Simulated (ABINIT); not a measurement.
Planning a run of ABINIT 10.8.3 on Sr2TaGaO6 (I4/m). The input:

```
acell 3*1.0 Angstrom
rprim 
  -2.787695000000 2.787695000000 3.947450000000
  2.787695000000 -2.787695000000 3.947450000000
  2.787695000000 2.787695000000 -3.947450000000
ntypat 4
znucl 38 73 31 8
natom 10
typat 1 1 2 3 4 4 4 4 4 4
xred 
  0.750000000000 0.250000000000 0.500000000000
  0.250000000000 0.750000000000 0.500000000000
  0.500000000000 0.500000000000 -0.000000000000
  -0.000000000000 -0.000000000000 -0.000000000000
  0.249900000000 0.249900000000 -0.000000000000
  0.750100000000 0.750100000000 -0.000000000000
  0.232700000000 0.267100000000 0.499800000000
  0.267100000000 0.767300000000 0.034400000000
  0.767300000000 0.732900000000 0.500200000000
  0.732900000000 0.232700000000 0.965600000000
pp_dirpath "pseudos"
pseudos "Sr.upf, Ta.upf, Ga.upf, O.upf"
ecut 62
ngkpt 2 2 2
nshiftk 1
shiftk 0 0 0
kptopt 1
chksymbreak 0
istwfk *1
occopt 1
irdwfk 1
optdriver 3
nband 93
ecuteps 3.2
inclvkb 2
awtr 1
symchi 1
indata_prefix "in"
outdata_prefix "out"
tmpdata_prefix "tmp"
```

```sh
OMP_NUM_THREADS=1 mpirun -n 8 abinit run.abi > log
```

Q: Estimate wall time and host memory on 8 MPI ranks of AMD EPYC 9R45, shared host.

It took 23 s; on shared hardware allow 12 s to 47 s. Peak host memory was 6.7 GiB.

[Paths, hosts, dates, memory and timing lines, banners, echoed tables and standing remarks are left out of the program output.]

[Logs are printed without paths, hosts, clocks, repeated set-up lines and the standing remarks that a program may print on its own settings, such as how far it seeks lower states.]

[Runs of the session that timed out or met a known fault of the program may be left out.]

[Hosts, paths, dates, database ids (printed as entryN), source tags and the programs' standing remarks are cut or masked in the printed files.]

[G0W0 gaps are taken among the corrected bands and points alone; a level outside them can change the order at an edge.]

[Where the unnamed code stands beside ABINIT at settings called matched, ABINIT's density can come from a denser mesh and the files from another edition; pairs whose starting gaps differed by over 0.03 eV were left out, so agreement reads better than it is.]
